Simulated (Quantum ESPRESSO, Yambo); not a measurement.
# Quasiparticle gap of WS2 (Tungstenite) in Yambo, part 2 of 3

How does a plane-wave GW calculation on WS2 (Tungstenite) run from the first input to the gap?

Quantum ESPRESSO 7.5 and Yambo 5.3.0; PBEsol and many-body steps on it, plane waves. Known limits of the many-body steps: not at the basis limit; no spin-orbit coupling.

So far. Step 2 (Ground state): The gap is indirect, with the least direct gap 1.15 eV higher. Step 3 (Bands along the symmetry lines): The gap is 0.978 eV, −0.154 eV from the run before at this level.

## (4) Empty states on the mesh, 4×4×4 mesh, 133 bands

Level of this step: DFT, PBEsol, plane waves, norm-conserving pseudopotentials (Quantum ESPRESSO).

The sums over transitions need many empty states on a uniform mesh; this step solves for them.

The input, pw.in:

```
&control
  calculation = 'nscf'
  prefix = 'x'
  outdir = 'o'
  pseudo_dir = 'pseudo'
/
&system
  ibrav = 0
  nat = 3
  ntyp = 2
  ecutwfc = 62.0
  nbnd = 133
  force_symmorphic = .true.
/
&electrons
  conv_thr = 1e-9
  electron_maxstep = 80
  diago_full_acc = .true.
  diago_thr_init = 5e-6
/
ATOMIC_SPECIES
  W 183.84 W.upf
  S 32.06 S.upf
CELL_PARAMETERS angstrom
  1.5790000000 0.9116360751 6.1633333333
  -1.5790000000 0.9116360751 6.1633333333
  -0.0000000000 -1.8232721501 6.1633333333
ATOMIC_POSITIONS crystal
  W 0.0006659091 0.0006659091 0.0006659091
  S 0.2495424181 0.2495424181 0.2495424181
  S 0.4184916728 0.4184916728 0.4184916728
K_POINTS automatic
  4 4 4 0 0 0
```

The run is started by

```sh
> OMP_NUM_THREADS=1 mpirun -n 8 pw.x -nk 4 -in pw.in > pw.out
```

The log of the run:

```text
[banner, memory and clock lines left out]
Program PWSCF v.7.5 starts

     Atomic positions and unit cell read from directory:
     o/x.save/

     Message from routine setup:
     using ibrav=0 with symmetry is DISCOURAGED, use correct ibrav instead

     bravais-lattice index     =            0
     lattice parameter (alat)  =      12.1460  a.u.
     unit-cell volume          =     359.2255 (a.u.)^3
     number of atoms/cell      =            3
     number of atomic types    =            2
     number of electrons       =        26.00
     number of Kohn-Sham states=          133
     kinetic-energy cutoff     =      62.0000  Ry
     charge density cutoff     =     248.0000  Ry
     Exchange-correlation= PBESOL
                           (   1   4  10   8   0   0   0)

     celldm(1)=  12.145956  celldm(2)=   0.000000  celldm(3)=   0.000000
     celldm(4)=   0.000000  celldm(5)=   0.000000  celldm(6)=   0.000000

     crystal axes: (cart. coord. in units of alat)
               a(1) = (   0.245668   0.141837   0.958921 )
               a(2) = (  -0.245668   0.141837   0.958921 )
               a(3) = (  -0.000000  -0.283673   0.958921 )

     reciprocal axes: (cart. coord. in units 2 pi/alat)
               b(1) = (  2.035264  1.175060  0.347613 )
               b(2) = ( -2.035264  1.175060  0.347613 )
               b(3) = (  0.000000 -2.350120  0.347613 )
     Pseudo is Norm-conserving + core correction, Zval = 14.0
     Generated using ONCVPSP code by D. R. Hamann
     Using radial grid of 1396 points,  8 beta functions with:
     Pseudo is Norm-conserving + core correction, Zval =  6.0
     Generated using ONCVPSP code by D. R. Hamann
     Using radial grid of 1146 points,  6 beta functions with:
     W                14.00   183.84000     W ( 1.00)
     S                 6.00    32.06000     S ( 1.00)

      6 Sym. Ops. (no inversion) found

   Cartesian axes

     site n.     atom                  positions (alat units)
         1        W      tau(   1) = (   0.0000000   0.0000000   0.0019157  )
         2        S      tau(   2) = (  -0.0000000   0.0000000   0.7178744  )
         3        S      tau(   3) = (   0.0000000   0.0000000   1.2039013  )

     number of k points=    13
                       cart. coord. in units 2pi/alat
        k(    1) = (   0.0000000   0.0000000   0.0000000), wk =   0.0312500
        k(    2) = (   0.0000000  -0.5875301   0.0869032), wk =   0.1875000
        k(    3) = (   0.0000000   1.1750601  -0.1738065), wk =   0.0937500
[...]
k(   12) = (   1.5264479   0.2937650  -0.1738065), wk =   0.1875000
        k(   13) = (   0.0000000   0.0000000  -0.5214194), wk =   0.0312500

     Dense  grid:    23591 G-vectors     FFT dimensions: (  64,  64,  64)

     The potential is recalculated from file :
     o/x.save/charge-density

     Starting wfcs are   18 randomized atomic wfcs +  115 random wfcs

     Band Structure Calculation

     End of band structure calculation

          k = 0.0000 0.0000 0.0000 (  2963 PWs)   bands (ev):

   -62.9733 -27.2400 -27.0531 -27.0531  -4.0316  -2.0079   3.9459   8.0859
     8.0859   9.3347   9.3347  10.1277  10.3891  13.8550  13.8550  14.1721
    14.1721  16.2612  19.3223  19.9912  21.4966  21.4966  23.4367  23.4367
[...]
[... 5 further rows ...]
[...]
93.9451  93.9451  95.2210  95.2210  96.2181

          k = 0.0000-0.5875 0.0869 (  2968 PWs)   bands (ev):

[...]
[... 5 further rows ...]
[...]
95.5660  96.0120  96.6417  97.1072  97.7499

          k = 0.0000 1.1751-0.1738 (  2948 PWs)   bands (ev):

[...]
63.0521  63.4855  63.6112  65.7815  66.2682  66.3124  66.8694  67.0858
     [... 5 further rows ...]
    92.9870  93.2952  93.5669  94.2261  94.4063  95.5796  95.6147  96.5124
    96.9224  97.1635  98.0069  98.8570  99.3332

          k =-0.5088-0.2938 0.1738 (  2970 PWs)   bands (ev):

     [... further k-points ...]

     highest occupied, lowest unoccupied level (ev):    11.6591   12.9876

     XML data file, pseudopotentials, collected wavefunctions
```

Run time: 16 s. Hardware: 8 MPI ranks of Arm Neoverse V1, shared host; peak memory 0.53 GiB.

Numbers from this step:

- gap: 1.328 eV
- k of the valence top: -0.5, -0.5, -0.5
- k of the conduction bottom: 0, 0, 0.25
- least direct gap: 2.286 eV
- k points computed: 13
- lowest point of the top converged band, above the valence top: 84.5590 eV

On this mesh the gap is 1.328 eV. The earlier step found 1.132 eV, so this mesh misses an edge.

## (5) Conversion and set-up

This step: Yambo 5.3.0; conversion and set-up on PBEsol, plane waves, norm-conserving pseudopotentials.

The states are converted to the many-body program's format and the q mesh is built.

The run is started by

```sh
> (cd o/x.save; p2y > p2y.log; mv SAVE ../..); yambo > setup.log
```

The log of the run:

```text
 Yambo, version 5.3.0

 [02] CORE Variables Setup
 =========================

  [02.01] Unit cells
  ==================

  Cell kind             :  Unknown
  Atoms in the cell     :  W  S
  number of W  atoms    :  1
  number of S  atoms    :  2

  List of atomic masses
  Mass of W     :  183.8400
  Mass of S     :  32.06000

  List of atomic coordinates    : [cc]
  W1       :  0.12534E-20  0.12584E-12  0.23268E-01  order 1
  S1       : -0.40338E-16  0.47157E-10   8.7193      order 2
  S2       :  0.44999E-16  0.79084E-10   14.623      order 3

  Alat factors          :  11.64701  11.64701  11.64701 [a.u.]
  Direct lattice volume :  359.2255 [a.u.]
  Direct lattice vectors:  A[ 1 ]  A[ 2 ]  A[ 3 ]
   A[ 1 ]:  0.256193  0.147913  1.000000  [iru]
    2.98388   1.72274  11.64701  [cc]
   A[ 2 ]: -0.256193  0.147913  1.000000  [iru]
   -2.98388   1.72274  11.64701  [cc]
   A[ 3 ]: -0.000000 -0.295826  1.000000  [iru]
   -0.00000  -3.44549  11.64701  [cc]

  Recip. lattice volume :  0.690514 [a.u.]
  Recip. lattice vectors:  B[ 1 ]  B[ 2 ]  B[ 3 ]
   B[ 1 ]:  1.951657  1.126790  0.333333  [iku]
   1.052856  0.607867  0.179823  [cc]
   B[ 2 ]: -1.951657  1.126790  0.333333  [iku]
  -1.052856  0.607867  0.179823  [cc]
   B[ 3 ]: -0.25523E-16  -2.2536      0.33333      [iku]
  -0.13769E-16  -1.2157      0.17982      [cc]

  [02.02] Symmetries
  ==================

  Inversion symmetry    : yes
  Spatial inversion     : no
  Inversion index       :   7
  K-space Time-reversal : yes
  Magnetic symmetries   : no
  Time-reversal derived K-space symmetries:   7  12
  Group table correct   : yes
  Symmetries units      :  [cc]

   [S  1]:   1.0000     -0.70927E-17  0.39241E-16 -0.96832E-17   1.0000      0.11323E-15  0.85019E-17 -0.26205E-16   1.0000
   [S  2]: -0.50000      0.86603      0.39241E-16 -0.86603     -0.50000      0.11323E-15  0.46838E-11  0.81125E-11   1.0000
   [S  3]: -0.50000     -0.86603      0.39241E-16  0.86603     -0.50000      0.11323E-15 -0.46838E-11  0.81125E-11   1.0000
   [S  4]:  -1.0000     -0.70927E-17  0.39241E-16  0.96832E-17   1.0000      0.11323E-15 -0.85019E-17 -0.26205E-16   1.0000
   [S  5]:  0.50000      0.86603      0.39241E-16  0.86603     -0.50000      0.11323E-15 -0.46838E-11  0.81125E-11   1.0000
   [S  6]:  0.50000     -0.86603      0.39241E-16 -0.86603     -0.50000      0.11323E-15  0.46838E-11  0.81125E-11   1.0000
   [S* 7]:  -1.0000      0.70927E-17 -0.39241E-16  0.96832E-17  -1.0000     -0.11323E-15 -0.85019E-17  0.26205E-16  -1.0000
   [S* 8]:  0.50000     -0.86603     -0.39241E-16  0.86603      0.50000     -0.11323E-15 -0.46838E-11 -0.81125E-11  -1.0000
   [S* 9]:  0.50000      0.86603     -0.39241E-16 -0.86603      0.50000     -0.11323E-15  0.46838E-11 -0.81125E-11  -1.0000
   [S*10]:   1.0000      0.70927E-17 -0.39241E-16 -0.96832E-17  -1.0000     -0.11323E-15  0.85019E-17  0.26205E-16  -1.0000
[...]
K [ 9]         [rlu]:  0.250000  0.250000 -0.500000
[...]
K [10]         [rlu]:  0.250000  0.250000 -0.250000
[...]
K [11]         [rlu]:  0.250000 -0.500000 -0.500000
[...]
K [12]         [rlu]:  0.250000 -0.500000 -0.250000
         WF components:  2946
  K [13]         [rlu]: -0.500000 -0.500000 -0.500000
         WF components:  2964

  [02.05] Energies & Occupations
  ==============================

  [X] === General ===
  [X] Electronic Temperature                        :  0.000000  0.000000 [eV K]
  [X] Bosonic    Temperature                        :  0.000000  0.000000 [eV K]
  [X] Finite Temperature mode                       : no
  [X] El. density                                   :  0.48843E+24 [cm-3]
  [X] Fermi Level                                   :  11.65913 [eV]

  [X] === Gaps and Widths ===
  [X] Conduction Band Min                           :  1.328494 [eV]
  [X] Valence Band Max                              :  0.000000 [eV]
  [X] Filled Bands                                  :  13
  [X] Empty Bands                                   :   14  133
  [X] Direct Gap                                    :  2.286225 [eV]
  [X] Direct Gap localized at k                     :  13
  [X] Indirect Gap                                  :  1.328494 [eV]
  [X] Indirect Gap between kpts                     :  13   2
  [X] Last valence band width                       :  1.747311 [eV]
  [X] 1st conduction band width                     :  0.957731 [eV]

  E @ K [ 1]:  [eV]
  -74.63238 -38.89917 -38.71227 -38.71227 -15.69075 -13.66707  -7.71321  -3.57319
[...]
occ @ K [ 1]
[...]
E @ K [ 2]:  [eV]
[...]
occ @ K [ 2]
[...]
E @ K [ 3]:  [eV]
[...]
occ @ K [ 3]
[...]
E @ K [ 8]:  [eV]
[...]
occ @ K [ 8]
[...]
E @ K [ 9]:  [eV]
[...]
occ @ K [ 9]
[...]
E @ K [10]:  [eV]
[...]
occ @ K [10]
[...]
E @ K [11]:  [eV]
[...]
occ @ K [11]
[...]
E @ K [12]:  [eV]
[...]
occ @ K [12]
[...]
E @ K [13]:  [eV]
[...]
occ @ K [13]
[...]
0.000000  0.000000  0.000000  0.000000  0.000000  0.000000  0.000000  0.000000
   0.000000  0.000000  0.000000  0.000000  0.000000  0.000000  0.000000  0.000000

 [03] Transferred momenta grid and indexing
 ==========================================

 IBZ Q-points                                      :  13
 BZ  Q-points                                      :   64

 K/Q-points units:
 rlu = crystal or reduced units; cc = cartesian coordinates; iku = interal k-units

 Q [ 1]         [rlu]:  0.000000  0.000000  0.000000
 Q [ 2]         [rlu]: -0.56222E-16 -0.56222E-16  0.25000
 Q [ 3]         [rlu]:  0.33238E-16  0.33238E-16 -0.50000
[...]
Q [ 8]         [rlu]:  0.250000  0.250000  0.250000
 Q [ 9]         [rlu]:  0.250000  0.250000  0.500000
 Q [10]         [rlu]:  0.250000  0.250000 -0.250000
 Q [11]         [rlu]:  0.250000  0.500000  0.500000
 Q [12]         [rlu]:  0.250000  0.500000  0.750000
 Q [13]         [rlu]: -0.500000 -0.500000 -0.500000

  [03.01] X indexes
  =================

   [03.01.01] Sigma indexes
   ========================

 [06] Game Over & Game summary
```

(Part 2 of 3 ends here.)

[Paths, hosts, dates, memory and timing lines, banners, echoed tables and standing remarks are left out of the program output.]

[Logs are printed without paths, hosts, clocks, repeated set-up lines and the standing remarks that a program may print on its own settings, such as how far it seeks lower states.]

[Runs of the session that timed out or met a known fault of the program may be left out.]

[Hosts, paths, dates, database ids (printed as entryN), source tags and the programs' standing remarks are cut or masked in the printed files.]
